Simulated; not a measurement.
# Bands by layer and vacuum level of monolayer T-SnO2, part 2 of 2

Wanted: the bands by layer, the work function or ionisation potential, and valence spectra of monolayer T-SnO2. Spin–orbit coupling is left out of the bands unless a step names it.

DFT, r2SCAN, plane-wave PAW, default files, scalar-relativistic.

So far, gap on the k-mesh (eV): step 2 (the crystal that the slab is cut from) 2.61.

## Step 4: Layer-resolved bands, DOS and potential (continued)

Shapes are the site's partial DOS without matrix elements, which overweights lines from ligand s bands. Emission peaks, by row:

```tsv
line	energy (eV)	height (%)
O K	-6.185	17.6
O K	-3.835	36.7
O K	-3.035	33.57
O K	-2.235	26.85
O K	-1.235	52.86
O K	-0.2355	100
O K, E along x	-6.185	25.03
O K, E along x	-3.835	41.21
O K, E along x	-3.035	40.62
O K, E along x	-2.235	31.93
O K, E along x	-1.235	48.96
O K, E along x	-0.4855	78.23
O K, E along y	-6.185	25.03
O K, E along y	-3.835	41.21
O K, E along y	-3.035	40.62
O K, E along y	-2.235	31.93
O K, E along y	-1.235	48.96
O K, E along y	-0.4855	78.23
O K, E along z	-3.835	27.68
O K, E along z	-1.235	60.65
O K, E along z	-0.1355	206.1
```

Recipe: projected DOS times atomic cross section and asymmetry factor (unpolarised light, 54.7° from the beam), occupied states only, Fermi edge at 300 K, a Lorentzian width of 0.1 eV growing by 0 eV per eV of binding energy, and a resolution of 0.1 eV. Each atom is damped by exp[−depth/(λ cos θ)], θ = 30° from the normal, λ from the universal curve. Curves are cut 10 eV under the photon energy, above any shell that the free atom's threshold puts out of reach, or at the lower edge of the window: 23 eV at 60 eV, 23 eV at 1486.7 eV, 23 eV at 2150 eV and 23 eV at 9251.7 eV. Matrix elements of the solid and inelastic losses aren't modelled, nor non-dipole terms, which matter above 3 keV.

Share of each shell in the spectrum's area (%), by photon energy:

```tsv
shell	60 eV	1486.7 eV	2150 eV	9251.7 eV
O 2s	2.9	8.0	8.1	12.0
O 2p	18.5	1.5	1.1	0.4
Sn 5s	0.1	1.3	1.8	10.9
Sn 5p	0.1	1.2	1.6	5.1
Sn 4d	78.4	88.0	87.4	71.7
```

Cross sections used, in Mb an electron:

```tsv
shell	60 eV	1486.7 eV	2150 eV	9251.7 eV
O 2s	0.41	9.4e-4	3.5e-4	4.8e-6
O 2p	0.89	6.3e-5	1.6e-5	5.3e-8
Sn 5s	0.050	6.1e-4	3.2e-4	1.8e-5
Sn 5p	0.028	3.7e-4	1.8e-4	5.4e-6
Sn 4d	4.0	0.0037	0.0013	1.0e-5
```

Regions along c: top from 10.0 to 13.5 Å, middle from 7.2 to 9.8 Å.

States with weight above 0.08 nearest the zero at K of the zone, within the window kept, -6.4 to 4.8 eV (levels that the program groups as degenerate share a row):

```tsv
E (eV)	weight, total	weight, top	weight, middle
-3.60	2.00	0.08	1.59
-2.54	1.00	0.04	0.82
-0.12	2.00	0.16	1.34
```

States with weight above 0.08 nearest the zero at Γ of the zone, within the window kept, -6.4 to 4.8 eV (levels that the program groups as degenerate share a row):

```tsv
E (eV)	weight, total	weight, top	weight, middle
-3.34	1.00	0.08	0.63
-1.26	2.00	0.04	1.74
-0.82	2.00	0.04	1.74
-0.64	1.00	0.11	0.61
3.18	1.00	0.09	0.75
```

States with weight above 0.08 nearest the zero at M of the zone, within the window kept, -6.4 to 4.8 eV (levels that the program groups as degenerate share a row):

```tsv
E (eV)	weight, total	weight, top	weight, middle
-6.22	1.00	0.03	0.87
-4.19	1.00	0.04	0.79
-3.07	1.00	0.02	0.89
-1.12	1.00	0.08	0.65
-0.36	1.00	0.02	0.85
-0.16	1.00	0.09	0.63
```

The largest force component on a free atom is 0.005 eV/Å, so the atoms are at rest for these settings too.

## Step 5: Maps in the surface zone

Analysers record intensity over the zone at fixed energy, so the same weights are taken on a square grid of wave vectors.

The input, input.yaml:

```yaml
crystal:
  lattice:
    - [3.2305756169, -3.0e-10, 0.0]
    - [-1.6152878082, 2.7977605532, 0.0]
    - [0.0, 0.0, 17.0316038511]
  atoms:
    - { symbol: O, position: [0.3333333333, 0.6666666667, 0.5570674281] }
    - { symbol: Sn, position: [0.0, 0.0, 0.5] }
    - { symbol: O, position: [0.6666666667, 0.3333333333, 0.4429325719] }
kpoints:
  mp_grid: { grid: [12, 12, 1] }
scf:
  occupations: { method: fermi_dirac, width: 0.02 }
  n_extra_bands: 8
hamiltonian:
  xc: r2scan
  pseudopotentials: { kind: paw }
output:
  forces: true
  write_potential: true
  volumetric_format: []
  eigenstates:
    kpoints:
      - [0.2842864, -0.2619694, 0.0]
      - [0.3737506, -0.3067015, 0.0]
      - [0.4632148, -0.3514336, 0.0]
      - [-0.447321, -0.3961657, 0.0]
      - [-0.3578568, -0.4408978, 0.0]
      - [-0.2683926, -0.4856299, 0.0]
      # [... 73 more points ...]
      - [-0.0894642, 0.0447321, 0.0]
      - [0.0, 0.0, 0.0]
    e_range: [-3.0, 1.5]
    unfold:
      supercell_matrix: [[1, 0, 0], [0, 1, 0], [0, 0, 1]]
      layers:
        axis: 3
        edges: [0.2055, 0.411001, 0.425679, 0.574321, 0.588999, 0.7945]
```

Command:

```
$ dft run input.yaml --threads 2 --pin off --max-ram 4096MiB --backend cpu --events-out ev --progress --plain --runs-dir out
```

It took 13 s on 2 threads of Arm Neoverse V2, shared host; peak memory 0.7 GiB; 25 s of CPU time.

A(k, E = -0.30 eV), top over kx and ky. Zero: valence-band maximum; centre [0, 0, 0]; axes [1, 0, 0], [0, 1, 0].

Values in eV⁻¹, 12 rows by 16 columns, each cell a mean:
```
0.130 0.108 0.126 0.176 0.174 0.149 0.125 0.133 0.133 0.125 0.149 0.174 0.176 0.126 0.108 0.130
0.118 0.086 0.115 0.183 0.164 0.180 0.164 0.149 0.149 0.164 0.180 0.164 0.183 0.115 0.086 0.118
0.130 0.114 0.129 0.172 0.169 0.138 0.116 0.130 0.130 0.116 0.138 0.169 0.172 0.129 0.114 0.130
0.111 0.137 0.149 0.146 0.120 0.092 0.099 0.128 0.128 0.099 0.092 0.120 0.146 0.149 0.137 0.111
0.120 0.155 0.150 0.134 0.130 0.131 0.149 0.172 0.172 0.149 0.131 0.130 0.134 0.150 0.155 0.120
0.182 0.175 0.161 0.095 0.105 0.152 0.174 0.127 0.127 0.174 0.152 0.105 0.095 0.161 0.175 0.182
0.182 0.175 0.161 0.095 0.105 0.152 0.174 0.127 0.127 0.174 0.152 0.105 0.095 0.161 0.175 0.182
0.120 0.155 0.150 0.134 0.130 0.131 0.149 0.172 0.172 0.149 0.131 0.130 0.134 0.150 0.155 0.120
0.111 0.137 0.149 0.146 0.120 0.092 0.099 0.128 0.128 0.099 0.092 0.120 0.146 0.149 0.137 0.111
0.130 0.114 0.129 0.172 0.169 0.138 0.116 0.130 0.130 0.116 0.138 0.169 0.172 0.129 0.114 0.130
0.118 0.086 0.115 0.183 0.164 0.180 0.164 0.149 0.149 0.164 0.180 0.164 0.183 0.115 0.086 0.118
0.130 0.108 0.126 0.176 0.174 0.149 0.125 0.133 0.133 0.125 0.149 0.174 0.176 0.126 0.108 0.130
```
Columns: kx (Å⁻¹) from -1.39 to 1.39; rows upwards: ky (Å⁻¹) from -1.39 to 1.39.

A(k, E = -0.80 eV), top over kx and ky. Zero: valence-band maximum; centre [0, 0, 0]; axes [1, 0, 0], [0, 1, 0].

Values in eV⁻¹, 12 rows by 16 columns, each cell a mean:
```
0.041 0.040 0.029 0.020 0.020 0.024 0.029 0.037 0.037 0.029 0.024 0.020 0.020 0.029 0.040 0.041
0.063 0.054 0.030 0.019 0.016 0.018 0.024 0.038 0.038 0.024 0.018 0.016 0.019 0.030 0.054 0.063
0.038 0.038 0.026 0.021 0.021 0.027 0.032 0.037 0.037 0.032 0.027 0.021 0.021 0.026 0.038 0.038
0.037 0.037 0.041 0.036 0.032 0.047 0.057 0.040 0.040 0.057 0.047 0.032 0.036 0.041 0.037 0.037
0.030 0.024 0.027 0.037 0.036 0.042 0.064 0.062 0.062 0.064 0.042 0.036 0.037 0.027 0.024 0.030
0.018 0.018 0.023 0.038 0.055 0.058 0.069 0.104 0.104 0.069 0.058 0.055 0.038 0.023 0.018 0.018
0.018 0.018 0.023 0.038 0.055 0.058 0.069 0.104 0.104 0.069 0.058 0.055 0.038 0.023 0.018 0.018
0.030 0.024 0.027 0.037 0.036 0.042 0.064 0.062 0.062 0.064 0.042 0.036 0.037 0.027 0.024 0.030
0.037 0.037 0.041 0.036 0.032 0.047 0.057 0.040 0.040 0.057 0.047 0.032 0.036 0.041 0.037 0.037
0.038 0.038 0.026 0.021 0.021 0.027 0.032 0.037 0.037 0.032 0.027 0.021 0.021 0.026 0.038 0.038
0.063 0.054 0.030 0.019 0.016 0.018 0.024 0.038 0.038 0.024 0.018 0.016 0.019 0.030 0.054 0.063
0.041 0.040 0.029 0.020 0.020 0.024 0.029 0.037 0.037 0.029 0.024 0.020 0.020 0.029 0.040 0.041
```
Columns: kx (Å⁻¹) from -1.39 to 1.39; rows upwards: ky (Å⁻¹) from -1.39 to 1.39.

Levels are drawn here with a half width of 0.15 eV, so heights of A(k,E) don't compare between steps with other widths.

In the map at -0.30 eV the intensity peaks 0.35 Å⁻¹ from the map's centre (the map runs past the first zone), and 100 % of the points pass 30 % of that peak; the grid step of 0.17 Å⁻¹ is coarse against sharp contours.

## Step 6: Other settings

This step: DFT, r2SCAN, plane-wave PAW, default files, scalar-relativistic; changed: kpoints.mp_grid.shift = [0.5, 0.5, 0.0], accuracy = "low".

Other settings are tried.

input.yaml, the sections that differ from step 5:

```yaml
kpoints:
  mp_grid: { grid: [12, 12, 1], shift: [0.5, 0.5, 0.0] }
output:
  forces: true
  write_potential: true
  volumetric_format: []
  dos:
    projected: true
    de: 0.05
    e_range: [-30, 12]
    method: { smearing: { sigma: 0.12, scheme: gaussian } }
accuracy: low
# crystal, scf, hamiltonian: as in step 5
```

The job ended after 7.2 s (2 threads; peak memory 0.56 GiB; 14 s of CPU time).

Residual by cycle:

cycle, log10 residual and a bar from the least value:
```
        1       -1.5 ##############################
        2       -2.4 ##########################
        3       -2.9 #######################
        4       -4.1 #################
        5       -6.1 ########
        6       -7.8
```

The run finished with changed settings (kpoints.mp_grid.shift = [0.5, 0.5, 0.0] and accuracy = "low"); it serves as a test.

Side by side:

```tsv
quantity	this run	sound run	difference
free energy (eV)	-7175.5	-7175.5	9.3e-5
energy at zero smearing (eV)	-7175.5	-7175.5	9.3e-5
Fermi energy (eV)	-2.9266	-2.9680	0.0414
symmetry operations	4	12	-8
gap on the k-mesh (eV)	3.2837	3.1783	0.105
ionisation potential, upper face (eV)	8.5931	8.5845	0.00860
upper vacuum level less the lowest empty level (Kohn–Sham affinity) (eV)	5.3094	5.4062	-0.0968
ionisation potential, lower face (eV)	8.5931	8.5845	0.00860
```

One result that differs is the gap on the k-mesh, 3.28 eV against 3.18 eV.

## Step 7: Summary of results

| Quantity | Value |
| --- | --- |
| ionisation potential | 8.58 eV |
| electron affinity (Kohn–Sham) | 5.41 eV |

What this shows: The valence top of monolayer T-SnO2 lies 8.58 eV below the vacuum and the lowest empty level 5.41 eV. The gap on the path is indirect, from a point between K and Γ to Γ. The scalar-relativistic gap is 0.57 eV wider than in the crystal as given, the usual direction, since the bands that disperse along the stacking narrow in few sheets; relaxation of the sheet may add to it. At 1486.7 eV the valence spectrum has its highest listed peaks within 13 eV at 0.1 eV (O 2p), 0.4 eV (O 2p), 3.5 eV (mixed, Sn 5p leading), 3.9 eV (mixed, Sn 5p leading) and 6.2 eV (Sn 5s), and the deeper Sn 4d line at 20.1 eV is higher still (without the spin–orbit splitting that a measurement shows). The shell named is the one with most of the intensity, cross sections included, not always the one with most states there. In the main run, from 1486.7 eV towards hard X-rays the Sn 5s share grows by 10 points, as its cross section falls more slowly with photon energy than those of the shells it gains on. The structure comes from a computed Materials Project entry, not from a measurement. The in-plane lattice is the parent's, not this functional's own, and band edges are sensitive to such strain. Semilocal functionals put filled localised shells such as Sn 4d too near the top of the filled states. Spin–orbit coupling is left out, which matters for the heavy atoms here. The affinity uses the Kohn–Sham gap, which is too small, so the true affinity is lower and the true ionisation potential usually higher.

[Logs are printed without paths, hosts, clocks, repeated set-up lines and the standing remarks that a program may print on its own settings, such as how far it seeks lower states.]

[Hosts, paths, dates, database ids (printed as entryN), source tags and the programs' standing remarks are cut or masked in the printed files.]

[Maps of the electrostatic potential energy from the program leave out the sawtooth potential of an applied field or a dipole correction, so their vacuum need not be flat; work functions include it.]
